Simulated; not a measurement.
**SrO (Fm-3m): V_O, q = 0**

How does the lattice of SrO (Fm-3m) respond to V_O at charge 0, and which states lie at the filling edge? The model is a cell of 54 host atoms with 1 O taken out.

Method: plane-wave PAW DFT, r2SCAN; relaxation and single points of a defect supercell.

## Step 1: The structure

The cell holds 53 atoms: 27 Sr and 26 O. Cell: a = 10.947 Å, b = 10.947 Å, c = 10.947 Å, α = 60.0°, β = 60.0°, γ = 60.0°. It derives from SrO (space group Fm-3m). Nearest the centre at fractional (0.667, 0.667, 0.333): Sr27 at 2.58 Å, Sr31 at 2.58 Å, Sr43 at 2.58 Å, Sr33 at 2.58 Å, Sr45 at 2.58 Å, Sr49 at 2.58 Å, O46 at 3.65 Å, O48 at 3.65 Å.

Screening for the image-charge correction: ε∞ = 3.86, ε0 = 21.43, computed on the host (DFPT, PBEsol, on the r2SCAN cell), and a cell off the functional's own equilibrium shifts the ionic part.

The cell's shortest repeat is 10.9 Å.

## Step 2: Relaxing the atoms, r2SCAN

Random displacements of about 0.05 Å break the site symmetry at the start, so that the relaxation can reach a distorted minimum if there is one. Forces are taken at one point at (¼, ¼, ¼).

Input file q0.relax/input.yaml:

```yaml
crystal:
  lattice:
    - [0.0, 7.74040792, 7.74040792]
    - [7.74040792, 0.0, 7.74040792]
    - [7.74040792, 7.74040792, 0.0]
  atoms:
    - { symbol: Sr, position: [0.16666667, 0.16666667, 0.16666667] }
    - { symbol: O, position: [0.0, 0.0, 0.0] }
    - { symbol: Sr, position: [0.16666667, 0.16666667, 0.5] }
    - { symbol: O, position: [0.0, 0.0, 0.33333333] }
    - { symbol: Sr, position: [0.16666667, 0.16666667, 0.83333333] }
    - { symbol: O, position: [0.0, 0.0, 0.66666667] }
    - { symbol: Sr, position: [0.16666667, 0.5, 0.16666667] }
    - { symbol: O, position: [0.0, 0.33333333, 0.0] }
    - { symbol: Sr, position: [0.16666667, 0.5, 0.5] }
    - { symbol: O, position: [0.0, 0.33333333, 0.33333333] }
    - { symbol: Sr, position: [0.16666667, 0.5, 0.83333333] }
    - { symbol: O, position: [0.0, 0.33333333, 0.66666667] }
    - { symbol: Sr, position: [0.16666667, 0.83333333, 0.16666667] }
    - { symbol: O, position: [0.0, 0.66666667, 0.0] }
    - { symbol: Sr, position: [0.16666667, 0.83333333, 0.5] }
    - { symbol: O, position: [0.0, 0.66666667, 0.33333333] }
    - { symbol: Sr, position: [0.16666667, 0.83333333, 0.83333333] }
    - { symbol: O, position: [0.0, 0.66666667, 0.66666667] }
    - { symbol: Sr, position: [0.5, 0.16666667, 0.16666667] }
    - { symbol: O, position: [0.33333333, 0.0, 0.0] }
    - { symbol: Sr, position: [0.5, 0.16666667, 0.5] }
    - { symbol: O, position: [0.33333333, 0.0, 0.33333333] }
    - { symbol: Sr, position: [0.5, 0.16666667, 0.83333333] }
    - { symbol: O, position: [0.33333333, 0.0, 0.66666667] }
    - { symbol: Sr, position: [0.5, 0.5, 0.16666667] }
    - { symbol: O, position: [0.33333333, 0.33333333, 0.0] }
    - { symbol: Sr, position: [0.5, 0.5, 0.5] }
    - { symbol: O, position: [0.33333333, 0.33333333, 0.33333333] }
    - { symbol: Sr, position: [0.5, 0.5, 0.83333333] }
    - { symbol: O, position: [0.33333333, 0.33333333, 0.66666667] }
    - { symbol: Sr, position: [0.5, 0.83333333, 0.16666667] }
    - { symbol: O, position: [0.33333333, 0.66666667, 0.0] }
    - { symbol: Sr, position: [0.5, 0.83333333, 0.5] }
    - { symbol: O, position: [0.33333333, 0.66666667, 0.33333333] }
    - { symbol: Sr, position: [0.5, 0.83333333, 0.83333333] }
    - { symbol: O, position: [0.33333333, 0.66666667, 0.66666667] }
    - { symbol: Sr, position: [0.83333333, 0.16666667, 0.16666667] }
    - { symbol: O, position: [0.66666667, 0.0, 0.0] }
    - { symbol: Sr, position: [0.83333333, 0.16666667, 0.5] }
    - { symbol: O, position: [0.66666667, 0.0, 0.33333333] }
    - { symbol: Sr, position: [0.83333333, 0.16666667, 0.83333333] }
    - { symbol: O, position: [0.66666667, 0.0, 0.66666667] }
    - { symbol: Sr, position: [0.83333333, 0.5, 0.16666667] }
    - { symbol: O, position: [0.66666667, 0.33333333, 0.0] }
    - { symbol: Sr, position: [0.83333333, 0.5, 0.5] }
    - { symbol: O, position: [0.66666667, 0.33333333, 0.33333333] }
    - { symbol: Sr, position: [0.83333333, 0.5, 0.83333333] }
    - { symbol: O, position: [0.66666667, 0.33333333, 0.66666667] }
    - { symbol: Sr, position: [0.83333333, 0.83333333, 0.16666667] }
    - { symbol: O, position: [0.66666667, 0.66666667, 0.0] }
    - { symbol: Sr, position: [0.83333333, 0.83333333, 0.5] }
    - { symbol: Sr, position: [0.83333333, 0.83333333, 0.83333333] }
    - { symbol: O, position: [0.66666667, 0.66666667, 0.66666667] }
  host:
    repeats: [3, 3, 3]
    atoms:
      - { symbol: Sr, position: [0.5, 0.5, 0.5] }
      - { symbol: O, position: [0.0, 0.0, 0.0] }
basis:
  ecutwfc: 500
  xc_grid: 2
hamiltonian:
  xc: r2scan
  pseudopotentials: { kind: paw, paw: { folder: soft_1 } }
kpoints:
  mp_grid: { grid: [1, 1, 1], shift: [0.25, 0.25, 0.25] }
scf:
  occupations: { method: fixed }
  max_iter: 60
output:
  forces: true
  charged_corrections:
    epsilon: 3.86
    static_epsilon: 21.43
    defect_position: [0.666667, 0.666667, 0.333333]
relax:
  f_tol: 0.02
  max_steps: 80
  random_displacement: { amplitude: 0.05, seed: 173 }
checkpoint:
  write: "../q0.relax.run"
  compress: false
  write_wavefunctions: true
  write_every: 100000
```

Run with:

```bash
$ dft run input.yaml --threads 8 --pin off --max-ram 15073MiB --backend cpu --events-out ev --progress --plain --runs-dir out
```

Numbers of over 12 decimals in the logs are rounded to 6 here.

Log:

```text
[... repeated set-up lines and file paths are left out, and long positions are rounded to six places ...]
Engine: dft, x86_64-unknown-linux-gnu
Pseudopotentials: kind: paw
Pseudopotential: Sr, paw, valence charge 10, recommended cutoff 500 eV (meta_gga), soft_1/Sr.paw
Pseudopotential: O, paw, valence charge 6, recommended cutoff 500 eV (meta_gga), soft_1/O.paw
Functional definition: r2SCAN
  parameter k0 = 0.174
  parameter k1 = 0.065
  parameter a1 = 4.9479
  exchange = r2scan_x(k0 = k0, k1 = k1, a1 = a1)
  correlation = r2scan_c
Crystal: 53 atoms, lattice volume = 927.516 Å³
Basis set: ecut = 500 eV, 23505 PW (Γ), exchange–correlation on 160×160×160 points (8 copies of the dense FFT grid, shifted against one another)
Bands: 266, of which v1, the nominal top of the filled ones, is band 213 counted from 1 (212 counted from 0)
Symmetry: 1 space group operations
k-points: 1
Non-local potential: Sr, projectors of the file, l = 0: 3, l = 1: 2, l = 2: 2
Non-local potential: O, projectors of the file, l = 0: 2, l = 1: 2, l = 2: 1
PAW form: soft (Blöchl's): semilocal exchange-correlation on the pseudo side does not see the compensation charge
PAW frozen core: Sr, regenerated for the run's functional (the file was generated under x = pbe(κ = 0.804, μ = 0.219515), c = pbe(β = 0.066725))
PAW frozen core: O, regenerated for the run's functional (the file was generated under x = pbe(κ = 0.804, μ = 0.219515), c = pbe(β = 0.066725))
PAW one-centre angular grid: Sr, 302 points (default); XC on 160 Gauss nodes
PAW one-centre angular grid: O, 302 points (default); XC on 160 Gauss nodes
Initial density: superposition of atomic densities (chi_scale 0.1, normalization cell, long waves kept (reshape's long-wave potential 0.30 eV rms))
Initial wavefunctions: pseudopotential atomic-orbital guess
Functional: x = r2scan, c = r2scan; τ floored in thin density (d = 2e-4 eV/Å³)
SCF iter   1: F=—  HF=-110859.572306 eV  |F-HF|=—  |Δ(HF+E_count)|=         —  Δρ=7.72e-2  dr2=4.85e1  dr2_τ=1.87e0  ethr=3.10e-3  ⟨swp⟩=7.0  Hψ=951  notcnv=0  defer=53
preconditioner: auto → Resta (q_TF=auto, 2.396 Å⁻¹)  ε∞=3.2  [insulator: Δε(μ)=2.337 eV  Ē_g=16.008 eV  n_scr=180 (ndim 8)  ℏωp=23.5 eV  f_vac=0.000  ε∞_Penn≈3.2]
SCF iter   2: F=—  HF=-110857.069751 eV  |F-HF|=—  |Δ(HF+E_count)|=    2.50e0  Δρ=3.12e-2  dr2=1.14e1  dr2_τ=1.57e0  ethr=3.10e-3  ⟨swp⟩=9.0  Hψ=580  notcnv=0  defer=50
SCF iter   3: F=—  HF=-110856.559059 eV  |F-HF|=—  |Δ(HF+E_count)|=   5.11e-1  Δρ=1.55e-2  dr2=2.69e0  dr2_τ=1.15e-1  ethr=2.68e-3  ⟨swp⟩=4.0  Hψ=360  notcnv=0  defer=50
SCF iter   4: F=—  HF=-110857.379000 eV  |F-HF|=—  |Δ(HF+E_count)|=   8.20e-1  Δρ=4.02e-3  dr2=1.25e-1  dr2_τ=1.35e-2  ethr=6.32e-4  ⟨swp⟩=6.0  Hψ=521  notcnv=0  defer=51
SCF iter   5: F=—  HF=-110857.409030 eV  |F-HF|=—  |Δ(HF+E_count)|=   3.00e-2  Δρ=2.46e-3  dr2=4.52e-2  dr2_τ=5.12e-3  ethr=2.94e-5  ⟨swp⟩=5.0  Hψ=480  notcnv=0  defer=51
SCF iter   6: F=—  HF=-110857.400666 eV  |F-HF|=—  |Δ(HF+E_count)|=   8.36e-3  Δρ=5.05e-4  dr2=1.30e-3  dr2_τ=2.17e-4  ethr=1.06e-5  ⟨swp⟩=2.0  Hψ=408  notcnv=0  defer=51
SCF iter   7: F=—  HF=-110857.403275 eV  |F-HF|=—  |Δ(HF+E_count)|=   2.61e-3  Δρ=9.41e-5  dr2=6.07e-5  dr2_τ=7.88e-6  ethr=3.06e-7  ⟨swp⟩=3.0  Hψ=560  notcnv=0  defer=51
SCF iter   8: F=—  HF=-110857.403305 eV  |F-HF|=—  |Δ(HF+E_count)|=   3.02e-5  Δρ=6.58e-5  dr2=3.27e-5  dr2_τ=3.75e-6  ethr=2.35e-9  ⟨swp⟩=8.0  Hψ=988  notcnv=0
SCF iter   9: F=-110857.403299 eV  HF=-110857.403299 eV  |F-HF|=2.27e-7  |Δ(HF+E_count)|=   5.43e-6  Δρ=1.22e-5  dr2=1.06e-6  dr2_τ=1.61e-7  ethr=2.35e-9  ⟨swp⟩=4.0  Hψ=969  notcnv=0
SCF 1 converged in 9 iterations: F = -110857.403299 eV  dr2 = 1.06e-6
  greatest PAW one-centre occupation: 0.989 electrons in one spin orbital (limit 2), on the Sr atom at site 42 (counted from 0), in its partial waves of l = 0
relax step   1: F+E_penalty+E_count = -110857.40329906 eV  Δ(F+E_penalty+E_count) = +0.000e0 eV  max|allowed force component| = 7.868e-1 eV/Å  Δτ_max = 0.0000 Å  (9 SCF iters, dr2 threshold 1.00e-5 eV, accepted)
[... the SCF cycles and remarks between the steps are left out from here to the last step ...]
relax step   2: F+E_penalty+E_count = -110857.38710571 eV  Δ(F+E_penalty+E_count) = +1.619e-2 eV  max|allowed force component| = 1.058e0 eV/Å  Δτ_max = 0.1950 Å  (7 SCF iters, dr2 threshold 3.87e-5 eV, rejected (line search))
relax step   3: F+E_penalty+E_count = -110857.98029644 eV  Δ(F+E_penalty+E_count) = -5.770e-1 eV  max|allowed force component| = 1.533e-1 eV/Å  Δτ_max = 0.0975 Å  (9 SCF iters, accepted)
relax step   4: F+E_penalty+E_count = -110857.99997259 eV  Δ(F+E_penalty+E_count) = -1.968e-2 eV  max|allowed force component| = 6.338e-3 eV/Å  Δτ_max = 0.0218 Å  (6 SCF iters, dr2 threshold 1.47e-6 eV, accepted)
iter 1 solved again at ethr=8.56e-11 eV; its pass at ethr=3.10e-3 eV (dr2=3.64e-7 eV) is discarded
SCF iter   1: F=—  HF=-110857.999973 eV  |F-HF|=—  |Δ(HF+E_count)|=         —  Δρ=7.66e-6  dr2=3.64e-7  dr2_τ=3.70e-8  ethr=8.56e-11  ⟨swp⟩=1.0  Hψ=691  notcnv=0  defer=50
SCF iter   2: F=-110857.999973 eV  HF=-110857.999973 eV  |F-HF|=3.59e-8  |Δ(HF+E_count)|=   6.80e-8  Δρ=3.83e-6  dr2=9.03e-8  dr2_τ=1.21e-8  ethr=2.35e-11  ⟨swp⟩=3.0  Hψ=954  notcnv=0
SCF 5 converged in 2 iterations: F = -110857.999973 eV  dr2 = 9.03e-8
relax step   5: F+E_penalty+E_count = -110857.99997270 eV  Δ(F+E_penalty+E_count) = -1.135e-7 eV  max|allowed force component| = 6.315e-3 eV/Å  Δτ_max = 0.0000 Å  (2 SCF iters, accepted)
NSCF: frozen V_eff on 1 k-points
the band table was solved once a step of the walk had ended and its energy, with any forces and stress, was formed, with the checks that follow a solve (1393 applications of the Hamiltonian). They found nothing against the state; [...]
iter 1 solved again at ethr=2.13e-11 eV; its pass at ethr=3.10e-3 eV (dr2=9.07e-8 eV) is discarded
SCF iter   1: F=—  HF=-110857.999973 eV  |F-HF|=—  |Δ(HF+E_count)|=         —  Δρ=3.84e-6  dr2=9.04e-8  dr2_τ=1.22e-8  ethr=2.13e-11  ⟨swp⟩=1.0  Hψ=738  notcnv=0
SCF iter   2: F=-110857.999973 eV  HF=-110857.999973 eV  |F-HF|=1.85e-8  |Δ(HF+E_count)|=   3.14e-8  Δρ=2.15e-6  dr2=3.24e-8  dr2_τ=2.57e-9  ethr=2.12e-11  ⟨swp⟩=4.0  Hψ=726  notcnv=0
SCF 6 converged in 2 iterations: F = -110857.999973 eV  dr2 = 3.24e-8
NSCF: frozen V_eff on 1 k-points
the band table was solved once a step of the walk had ended and its energy, with any forces and stress, was formed, with the checks that follow a solve (962 applications of the Hamiltonian). They found nothing against the state; [...]
SCF converged after 2 iterations
Free energy (F): -110857.999973 eV
Harris-Foulkes:  -110857.999973 eV  (|F-HF|=1.85e-8)
Internal energy: -110857.999973 eV  (E = F + TS)
E sigma→0 (E₀):  -110857.999973 eV
Fermi energy:    10.546726 eV
--- Per-component energies (eV) ---
  E_band       = -1960.475027
  E_kinetic    = 10782.728475
  E_local      = -24134.639958  (includes V_loc(G=0)·N_el)
  E_nonlocal   = 7625.906821
  E_hartree    = 6510.833300
  E_xc         = -6355.735358
  E_vxc        = -7342.047648  (∫ρ·V_xc dr)
  E_paw        = -77496.361869  (= ΣΔE_a)
  E_vpaw       = -2333.943992  (= ΣTr[D̂ρ^β])
  E_aug_tail   = 0.007285  (compensation charges beyond the density's cutoff)
  E_vtau       = 419.848571  (kinetic-family band-sum trace: ∫τ·v_τ [+ j·A + Jᵃ·Aᵃ] dr)
  E_ewald      = -27785.965223
  E_core_change = -4.773447  (= ΣΔE_core)
  E_smearing   = -0.000000  (= −TS)
  E_closure    = 0.000000  (closes the sum)
  Σ components = -110857.999973   (vs F -110857.999973, Δ=0.00e0)
--- Forces (eV/Å), atoms counted from 1 ---
  atom   1  Sr    -0.00157392     0.00176617    -0.00267940
  atom   2  O      0.00040252    -0.00169553    -0.00049083
  [... 24 atoms left out ...]
  atom  27  Sr    -0.00076820    -0.00009678     0.00276449
  [... 3 atoms left out ...]
  atom  31  Sr    -0.00633013     0.00196589    -0.00382772
  [... 1 atom left out ...]
  atom  33  Sr    -0.00537544     0.00537376     0.00409961
  [... 2 atoms left out ...]
  atom  36  O      0.00247173    -0.00244961     0.00141523
  [... 3 atoms left out ...]
  atom  40  O      0.00266045     0.00152584     0.00206292
  [... 2 atoms left out ...]
  atom  43  Sr     0.00254588    -0.00533065    -0.00105166
  [... 1 atom left out ...]
  atom  45  Sr     0.00433166    -0.00269736    -0.00300880
  [... 2 atoms left out ...]
  atom  48  O     -0.00004058     0.00092598    -0.00279478
  atom  49  Sr     0.00062310    -0.00062354    -0.00049128
  [... 3 atoms left out ...]
  atom  53  O      0.00311671    -0.00296663     0.00037604
  max |Σ_I F_I| component: 2.91e-4 eV/Å
--- Band table (eV) ---
  k-point 0: bands = ["-25.9400", "-25.8872", "-25.8694", "-25.8692", [... 258 left out ...] "15.3968", "15.4237", "15.4419", "15.4421"]
--- Relaxed structure (5 steps of the walk, 4 accepted, 0 SCFs on fresh bases) ---
  F+E_penalty+E_count = -110857.99997270 eV   max|allowed force component| = 6.315e-3 eV/Å
  atoms:
    - { symbol: Sr, position: [0.166508, 0.166393, 0.167234] }
    - { symbol: O, position: [0.000255, -3.128845861993351e-6, -0.000210] }
    [... 24 atoms left out ...]
    - { symbol: Sr, position: [0.495128, 0.494928, 0.504802] }
    [... 3 atoms left out ...]
    - { symbol: Sr, position: [0.495065, 0.837453, 0.162444] }
    [... 1 atom left out ...]
    - { symbol: Sr, position: [0.495361, 0.837677, 0.505174] }
    [... 2 atoms left out ...]
    - { symbol: O, position: [0.332097, 0.666206, 0.668240] }
    [... 3 atoms left out ...]
    - { symbol: O, position: [0.666640, 0.000602, 0.333881] }
    [... 2 atoms left out ...]
    - { symbol: Sr, position: [0.837534, 0.494922, 0.162462] }
    [... 1 atom left out ...]
    - { symbol: Sr, position: [0.837963, 0.495291, 0.505084] }
    [... 2 atoms left out ...]
    - { symbol: O, position: [0.666553, 0.331943, 0.668118] }
    - { symbol: Sr, position: [0.837848, 0.837659, 0.162791] }
    [... 3 atoms left out ...]
    - { symbol: O, position: [0.666700, 0.666356, 0.668168] }
```

Run time: 53 s. Hardware: 8 threads of Intel Xeon Platinum 8375C at 2.90GHz (Ice Lake), shared host; peak memory 2.3 GiB; 6.1 min of CPU time.

The steps of the relaxation:

| step | energy less that of the first step (eV) | largest force component (eV/Å) |
| --- | --- | --- |
| 1 | 0.0000 | 0.7868 |
| 2 | 0.0162 | 1.0578 |
| 3 | -0.5770 | 0.1533 |
| 4 | -0.5967 | 0.0063 |
| 5 | -0.5967 | 0.0063 |

Relaxation step 2 was tried and not accepted.

The atoms that moved most (Å, from the sites as typed, ahead of the random displacement, the mean shift of all atoms taken out):

| atom | dx | dy | dz | length |
| --- | --- | --- | --- | --- |
| Sr45 | 0.002 | 0.073 | 0.004 | 0.073 |
| Sr33 | 0.073 | 0.002 | 0.002 | 0.073 |
| Sr31 | -0.001 | -0.073 | -0.002 | 0.073 |
| Sr27 | -0.003 | -0.003 | -0.073 | 0.073 |
| Sr49 | 0.003 | 0.003 | 0.073 | 0.073 |
| Sr43 | -0.072 | -0.002 | -0.003 | 0.073 |
| O16 | 0.001 | 0.010 | 0.010 | 0.014 |
| O34 | -0.002 | -0.009 | -0.009 | 0.013 |

The largest force component ends at 0.0063 eV/Å, within the tolerance of 0.02 eV/Å. The energy fell by 0.60 eV, counted from the randomly displaced start.

The atoms nearest to the centre after the run:

| atom | distance (Å) |
| --- | --- |
| Sr49 | 2.649 |
| Sr31 | 2.651 |
| Sr43 | 2.652 |
| Sr33 | 2.654 |
| Sr45 | 2.655 |
| Sr27 | 2.657 |
| O38 | 3.656 |
| O14 | 3.657 |
| O40 | 3.658 |
| O50 | 3.659 |
| O22 | 3.660 |
| O16 | 3.662 |
| O10 | 3.662 |
| O34 | 3.664 |
| O53 | 3.664 |
| O36 | 3.664 |

(Continued in part 2 of 2.)

[Logs are printed without paths, hosts, clocks, repeated set-up lines and the standing remarks that a program may print on its own settings, such as how far it seeks lower states.]

[Hosts, paths, dates, database ids (printed as entryN), source tags and the programs' standing remarks are cut or masked in the printed files.]

[A defect's name tells the site on which it was built; relaxed atoms can leave that site.]

[For some hosts the program warned that the k-mesh of the response run may be too coarse for force constants and the static dielectric constant; such warnings are not shown here.]
